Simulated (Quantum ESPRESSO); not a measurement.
# Fixed-spin-moment curve of GdRh

Wanted: E(M) for GdRh from a parallel start.

Program: Quantum ESPRESSO 7.5. Level of theory: PBE with U = 6 eV on Gd f (atomic projectors); plane waves with SSSP 1.3 efficiency PBE potentials, no spin-orbit coupling. Results are calculated unless marked as measured.

**1. Starting point**

The structure is cubic, space group Pm-3m (No. 221). Conventional cell: a = 3.435 Å, b = 3.435 Å, c = 3.435 Å, α = 90.00°, β = 90.00°, γ = 90.00°. Nearest to Gd lie 8 Rh at 2.97 Å. Nearest to Rh lie 8 Gd at 2.97 Å. Farther neighbours are not listed.

The cell comes from the Crystallography Open Database.

**2. No moment imposed**

pw.in reads:

```
&CONTROL
  calculation = 'scf'
  prefix = 'pwscf'
  outdir = './tmp'
  pseudo_dir = './pseudo'
  disk_io = 'nowf'
/
&SYSTEM
  ibrav = 0
  nat = 2
  ntyp = 2
  ecutwfc = 60
  ecutrho = 400
  nbnd = 28
  occupations = 'smearing'
  smearing = 'fd'
  degauss = 0.00999582
  nspin = 2
  starting_magnetization(1) = 0.3889
  starting_magnetization(2) = 0
/
&ELECTRONS
  conv_thr = 4d-09
  electron_maxstep = 150
  mixing_beta = 0.3
/
ATOMIC_SPECIES
Gd    157.2500 Gd.paw.z_18.atompaw.wentzcovitch.v1.2.upf
Rh    102.9055 Rh_ONCV_PBE-1.0.oncvpsp.upf
CELL_PARAMETERS angstrom
   3.4350000000    0.0000000000    0.0000000000
   0.0000000000    3.4350000000    0.0000000000
   0.0000000000    0.0000000000    3.4350000000
ATOMIC_POSITIONS crystal
Gd      0.0000000000    0.0000000000    0.0000000000
Rh      0.5000000000    0.5000000000    0.5000000000
K_POINTS automatic
8 8 8 0 0 0
HUBBARD {atomic}
U Gd-4f 6.0000
```

On the command line:

```bash
> OMP_NUM_THREADS=1 mpirun -n 2 pw.x -nk 2 -in pw.in > pw.out
```

What it wrote:

```text
Program PWSCF v.7.5 starts

     file Gd.paw.z_18.atompaw.wentzcovitch.v1.2.upf: wavefunction(s)  6S 0P 5D 0D 4F 0F renormalized
     Message from routine setup:
     using ibrav=0 with symmetry is DISCOURAGED, use correct ibrav instead

     K-points division:     npool     =       2
     Subspace diagonalization in iterative solution of the eigenvalue problem:

     G-vector sticks info
     --------------------
     sticks:   dense  smooth     PW     G-vecs:    dense   smooth      PW
     Sum        1353     797    241                37073    17077    2945

     Using Slab Decomposition

     bravais-lattice index     =            0
     lattice parameter (alat)  =       6.4912  a.u.
     unit-cell volume          =     273.5123 (a.u.)^3
     number of atoms/cell      =            2
     number of atomic types    =            2
     number of electrons       =        35.00
     number of Kohn-Sham states=           28
     kinetic-energy cutoff     =      60.0000  Ry
     charge density cutoff     =     400.0000  Ry
     scf convergence threshold =      4.0E-09
     mixing beta               =       0.3000
     number of iterations used =            8  plain     mixing
     Exchange-correlation= PBE
                           (   1   4   3   4   0   0   0)
     Hubbard projectors: atomic
     Hubbard parameters of DFT+U (Dudarev formulation) in eV:
     U(Gd-4f) =  6.0000

     Internal variables: lda_plus_u =T, lda_plus_u_kind = 0

     Internal variables: orbital_resolved =F, hub_pot_fix =F, apply_U = F

     celldm(1)=   6.491209  celldm(2)=   0.000000  celldm(3)=   0.000000
     celldm(4)=   0.000000  celldm(5)=   0.000000  celldm(6)=   0.000000

     crystal axes: (cart. coord. in units of alat)
               a(1) = (   1.000000   0.000000   0.000000 )
               a(2) = (   0.000000   1.000000   0.000000 )
               a(3) = (   0.000000   0.000000   1.000000 )

     reciprocal axes: (cart. coord. in units 2 pi/alat)
               b(1) = (  1.000000  0.000000  0.000000 )
               b(2) = (  0.000000  1.000000  0.000000 )
               b(3) = (  0.000000  0.000000  1.000000 )

     PseudoPot. # 1 for Gd read from file:
     Gd.paw.z_18.atompaw.wentzcovitch.v1.2.upf
     Pseudo is Projector augmented-wave + core cor, Zval = 18.0
     Generated using ATOMPAW code
     Shape of augmentation charge: BESSEL
     Using radial grid of 1110 points,  8 beta functions with:
                l(1) =   0
                l(2) =   0
                l(3) =   1
                l(4) =   1
                l(5) =   2
                l(6) =   2
                l(7) =   3
                l(8) =   3
     Q(r) pseudized with 0 coefficients

     PseudoPot. # 2 for Rh read from file:
     Rh_ONCV_PBE-1.0.oncvpsp.upf
     Pseudo is Norm-conserving, Zval = 17.0
     Generated using ONCVPSP code by D. R. Hamann
     Using radial grid of 1442 points,  6 beta functions with:
                l(1) =   0
                l(2) =   0
                l(3) =   1
                l(4) =   1
                l(5) =   2
                l(6) =   2

     atomic species   valence    mass     pseudopotential
     Gd               18.00   157.25000     Gd( 1.00)
     Rh               17.00   102.90550     Rh( 1.00)

     Starting magnetic structure
     atomic species   magnetization
     Gd              0.389
     Rh              0.000

     48 Sym. Ops., with inversion, found

   Cartesian axes

     site n.     atom                  positions (alat units)
         1        Gd     tau(   1) = (   0.0000000   0.0000000   0.0000000  )
         2        Rh     tau(   2) = (   0.5000000   0.5000000   0.5000000  )

     number of k points=    35  Fermi-Dirac smearing, width (Ry)=  0.0100
                       cart. coord. in units 2pi/alat
        k(    1) = (   0.0000000   0.0000000   0.0000000), wk =   0.0019531
        k(    2) = (   0.0000000   0.0000000   0.1250000), wk =   0.0117188
        k(    3) = (   0.0000000   0.0000000   0.2500000), wk =   0.0117188
        k(    4) = (   0.0000000   0.0000000   0.3750000), wk =   0.0117188
        k(    5) = (   0.0000000   0.0000000  -0.5000000), wk =   0.0058594
        [... 30 further k-points ...]

     Dense  grid:    37073 G-vectors     FFT dimensions: (  45,  45,  45)

     Smooth grid:    17077 G-vectors     FFT dimensions: (  36,  36,  36)

     Generating pointlists ...
     new r_m :   0.3572 (alat units)  2.3189 (a.u.) for type    1
     new r_m :   0.3572 (alat units)  2.3189 (a.u.) for type    2

     Initial potential from superposition of free atoms

     starting charge      34.9944, renormalised to      35.0000

     STARTING HUBBARD OCCUPATIONS:

     =================== HUBBARD OCCUPATIONS ===================
     ------------------------ ATOM    1 ------------------------
     Tr[ns(  1)] (up, down, total) =   7.00000  0.00000  7.00000
     Atomic magnetic moment for atom   1 =   7.00000
     [... lines left out ...]
     Number of occupied Hubbard levels =    7.0000

     Atomic wfc used for Hubbard projectors are NOT orthogonalized

     Starting wfcs are   42 randomized atomic wfcs
     Checking if some PAW data can be deallocated...

     Self-consistent Calculation

     iteration #  1     ecut=    60.00 Ry     beta= 0.30
     Davidson diagonalization with overlap
     ethr =  1.00E-02,  avg # of iterations =  5.4

     =================== HUBBARD OCCUPATIONS ===================
     ------------------------ ATOM    1 ------------------------
     Tr[ns(  1)] (up, down, total) =   6.99532  0.02500  7.02032
     Atomic magnetic moment for atom   1 =   6.97032
     [... lines left out ...]
     Number of occupied Hubbard levels =    7.0203

     total energy              =    -900.74584788 Ry
     estimated scf accuracy    <       0.72997652 Ry

     total magnetization       =     7.37 Bohr mag/cell
     absolute magnetization    =     7.53 Bohr mag/cell

     iteration #  2     ecut=    60.00 Ry     beta= 0.30
     Davidson diagonalization with overlap
     ethr =  2.09E-03,  avg # of iterations =  2.1

     total energy              =    -900.88379926 Ry
     estimated scf accuracy    <       0.46498659 Ry

     total magnetization       =     7.30 Bohr mag/cell
     absolute magnetization    =     7.86 Bohr mag/cell

     iteration #  3     ecut=    60.00 Ry     beta= 0.30
     Davidson diagonalization with overlap
     ethr =  1.33E-03,  avg # of iterations =  1.5

     total energy              =    -901.01307534 Ry
     estimated scf accuracy    <       0.10292704 Ry

     total magnetization       =     7.34 Bohr mag/cell
     absolute magnetization    =     7.64 Bohr mag/cell

     [... further iterations left out ...]

     iteration # 12     ecut=    60.00 Ry     beta= 0.30
     Davidson diagonalization with overlap
     ethr =  4.49E-10,  avg # of iterations =  3.2

     total energy              =    -901.02430753 Ry
     estimated scf accuracy    <       0.00000008 Ry

     total magnetization       =     7.12 Bohr mag/cell
     absolute magnetization    =     7.43 Bohr mag/cell

     iteration # 13     ecut=    60.00 Ry     beta= 0.30
     Davidson diagonalization with overlap
     ethr =  2.24E-10,  avg # of iterations =  2.0

     total energy              =    -901.02430751 Ry
     estimated scf accuracy    <       0.00000013 Ry

     total magnetization       =     7.12 Bohr mag/cell
     absolute magnetization    =     7.43 Bohr mag/cell

     iteration # 14     ecut=    60.00 Ry     beta= 0.30
     Davidson diagonalization with overlap
     ethr =  2.24E-10,  avg # of iterations =  2.0

     total energy              =    -901.02430756 Ry
     estimated scf accuracy    <          4.2E-09 Ry

     total magnetization       =     7.12 Bohr mag/cell
     absolute magnetization    =     7.43 Bohr mag/cell

     iteration # 15     ecut=    60.00 Ry     beta= 0.30
     Davidson diagonalization with overlap
     ethr =  1.20E-11,  avg # of iterations =  2.5

     Magnetic moment per site  (integrated on atomic sphere of radius R)
     atom   1 (R=0.357)  charge= 15.6073  magn=  7.0861
     atom   2 (R=0.357)  charge= 15.9982  magn= -0.1462

     End of self-consistent calculation

     =================== HUBBARD OCCUPATIONS ===================
     ------------------------ ATOM    1 ------------------------
     Tr[ns(  1)] (up, down, total) =   7.00129  0.03877  7.04006
     Atomic magnetic moment for atom   1 =   6.96252
     [... lines left out ...]
     Number of occupied Hubbard levels =    7.0401

     [... lines left out ...]
     the Fermi energy is    17.9654 ev

!    total energy              =    -901.02430756 Ry
     estimated scf accuracy    <          1.9E-09 Ry
     smearing contrib. (-TS)   =      -0.00590675 Ry
     internal energy E=F+TS    =    -901.01840081 Ry

     The total energy is F=E-TS. E is the sum of the following terms:
     one-electron contribution =    -141.31756862 Ry
     hartree contribution      =      95.20683367 Ry
     xc contribution           =     -45.73832075 Ry
     ewald contribution        =    -343.54895780 Ry
     Hubbard energy            =       0.00821383 Ry
     one-center paw contrib.   =    -465.62860114 Ry

     total magnetization       =     7.12 Bohr mag/cell
     absolute magnetization    =     7.43 Bohr mag/cell

     convergence has been achieved in  15 iterations

=------------------------------------------------------------------------------=
   JOB DONE.
=------------------------------------------------------------------------------=
```

The job ended after 33 s (2 MPI ranks of AMD EPYC 9R45, shared host; peak memory 0.56 GiB).

Spin moment in the atom's sphere by atom:

```tsv
atom	spin moment in the atom's sphere (μB)
Gd1	7.09
Rh2	-0.15
```

Numbers from this step:

```yaml
smearing_term_ts: 0.08037 eV
magnetization: 7.124 μB
absolute_magnetization: 7.433 μB
final_state: ferromagnetic
```

**3. Moment fixed at 0 μB**

The two spin channels are filled to separate Fermi energies, so that the total moment meets the target. Half of the up one less the down one is the slope dE/dM.

pw.in, as its differences from that of step 2:

```diff
@@ -13,3 +13,3 @@
   ecutrho = 400
-  nbnd = 28
+  nbnd = 30
   occupations = 'smearing'
@@ -18,4 +18,5 @@
   nspin = 2
-  starting_magnetization(1) = 0.3889
+  starting_magnetization(1) = 0.0194
   starting_magnetization(2) = 0
+  tot_magnetization = 0
 /
```

What it wrote:

```text
     [... lines left out ...]
Program PWSCF v.7.5 starts
     [... lines left out ...]
     number of atoms/cell      =            2
     [... lines left out ...]
     number of electrons       =        35.00 (up:  17.50, down:  17.50)
     number of Kohn-Sham states=           30
     kinetic-energy cutoff     =      60.0000  Ry
     charge density cutoff     =     400.0000  Ry
     scf convergence threshold =      4.0E-09
     [... lines left out ...]
     48 Sym. Ops., with inversion, found
     [... lines left out ...]
     number of k points=    35  Fermi-Dirac smearing, width (Ry)=  0.0100
     [... lines left out ...]
     iteration # 24     ecut=    60.00 Ry     beta= 0.30
     [... lines left out ...]
     Magnetic moment per site  (integrated on atomic sphere of radius R)
     atom   1 (R=0.357)  charge= 15.8067  magn=  1.3976
     atom   2 (R=0.357)  charge= 15.9227  magn= -1.0761
     [... lines left out ...]
     Tr[ns(  1)] (up, down, total) =   4.58674  3.00129  7.58803
     [... lines left out ...]
     the spin up/dw Fermi energies are    16.5688   18.7418 ev
!    total energy              =    -900.14820114 Ry
     estimated scf accuracy    <          3.4E-10 Ry
     smearing contrib. (-TS)   =      -0.02995646 Ry
     [... lines left out ...]
     total magnetization       =     0.00 Bohr mag/cell
     absolute magnetization    =     2.88 Bohr mag/cell
     convergence has been achieved in  24 iterations
```

Run time: 48 s. Hardware: 2 MPI ranks; peak memory 0.58 GiB.

Numbers from this step:

```
magnetization                                 : 0 μB
absolute magnetization                        : 2.884 μB
half the difference of the two Fermi energies : -1086 meV
largest moment                                : 1.398 μB
```

**4. Moment fixed at 1.202 μB**

pw.in, as its differences from that of step 3:

```diff
@@ -18,5 +18,5 @@
   nspin = 2
-  starting_magnetization(1) = 0.0194
+  starting_magnetization(1) = 0.0668
   starting_magnetization(2) = 0
-  tot_magnetization = 0
+  tot_magnetization = 1.202
 /
```

What it wrote:

```text
     [... lines left out ...]
Program PWSCF v.7.5 starts
     [... lines left out ...]
     number of atoms/cell      =            2
     [... lines left out ...]
     number of electrons       =        35.00 (up:  18.10, down:  16.90)
     number of Kohn-Sham states=           30
     kinetic-energy cutoff     =      60.0000  Ry
     charge density cutoff     =     400.0000  Ry
     scf convergence threshold =      4.0E-09
     [... lines left out ...]
     48 Sym. Ops., with inversion, found
     [... lines left out ...]
     number of k points=    35  Fermi-Dirac smearing, width (Ry)=  0.0100
     [... lines left out ...]
     iteration # 17     ecut=    60.00 Ry     beta= 0.30
     [... lines left out ...]
     Magnetic moment per site  (integrated on atomic sphere of radius R)
     atom   1 (R=0.357)  charge= 15.8849  magn=  5.8196
     atom   2 (R=0.357)  charge= 15.6029  magn= -2.8643
     [... lines left out ...]
     Tr[ns(  1)] (up, down, total) =   6.98026  0.08998  7.07024
     [... lines left out ...]
     the spin up/dw Fermi energies are    15.1699   21.1742 ev
!    total energy              =    -900.32646686 Ry
     estimated scf accuracy    <          2.5E-09 Ry
     smearing contrib. (-TS)   =      -0.01857044 Ry
     [... lines left out ...]
     total magnetization       =     1.20 Bohr mag/cell
     absolute magnetization    =    11.31 Bohr mag/cell
     convergence has been achieved in  17 iterations
```

Run time: 37 s. Hardware: 2 MPI ranks; peak memory 0.57 GiB.

Spin moment in the atom's sphere by atom:

```tsv
atom	spin moment in the atom's sphere (μB)
Gd1	5.82
Rh2	-2.86
```

Numbers from this step:

```
magnetization                                 : 1.202 μB
absolute magnetization                        : 11.31 μB
half the difference of the two Fermi energies : -3002 meV
```

**5. Moment fixed at 2.404 μB**

pw.in, as its differences from that of step 4:

```diff
@@ -13,3 +13,3 @@
   ecutrho = 400
-  nbnd = 30
+  nbnd = 31
   occupations = 'smearing'
@@ -18,5 +18,5 @@
   nspin = 2
-  starting_magnetization(1) = 0.0668
+  starting_magnetization(1) = 0.1336
   starting_magnetization(2) = 0
-  tot_magnetization = 1.202
+  tot_magnetization = 2.404
 /
```

What it wrote:

```text
     [... lines left out ...]
Program PWSCF v.7.5 starts
     [... lines left out ...]
     number of atoms/cell      =            2
     [... lines left out ...]
     number of electrons       =        35.00 (up:  18.70, down:  16.30)
     number of Kohn-Sham states=           31
     kinetic-energy cutoff     =      60.0000  Ry
     charge density cutoff     =     400.0000  Ry
     scf convergence threshold =      4.0E-09
     [... lines left out ...]
     48 Sym. Ops., with inversion, found
     [... lines left out ...]
     number of k points=    35  Fermi-Dirac smearing, width (Ry)=  0.0100
     [... lines left out ...]
     iteration # 14     ecut=    60.00 Ry     beta= 0.30
     [... lines left out ...]
     Magnetic moment per site  (integrated on atomic sphere of radius R)
     atom   1 (R=0.357)  charge= 15.7929  magn=  6.1225
     atom   2 (R=0.357)  charge= 15.7302  magn= -2.3643
     [... lines left out ...]
     Tr[ns(  1)] (up, down, total) =   6.99153  0.06288  7.05440
     [... lines left out ...]
     the spin up/dw Fermi energies are    15.6849   20.4261 ev
!    total energy              =    -900.56307360 Ry
     estimated scf accuracy    <          3.0E-09 Ry
     smearing contrib. (-TS)   =      -0.01578877 Ry
     [... lines left out ...]
     total magnetization       =     2.40 Bohr mag/cell
     absolute magnetization    =    10.40 Bohr mag/cell
     convergence has been achieved in  14 iterations
```

Wall time 31 s (2 MPI ranks); peak memory 0.57 GiB.

Numbers from this step:

```yaml
magnetization: 2.404 μB
absolute_magnetization: 10.4 μB
half_the_difference_of_the_two_fermi_energies: -2371 meV
largest_moment: 6.122 μB
```

[end of part 1 of 2]

[Logs and program files are shortened in this print: banners, set-up blocks, solver, clock and traceback lines can be left out without a mark of their own.]

[Logs are printed without paths, hosts, clocks, repeated set-up lines and the standing remarks that a program may print on its own settings, such as how far it seeks lower states.]

[Hosts, paths, dates, database ids (printed as entryN), source tags and the programs' standing remarks are cut or masked in the printed files.]

[Where a cell is said to come from a database of computed structures, the database is the Materials Project.]
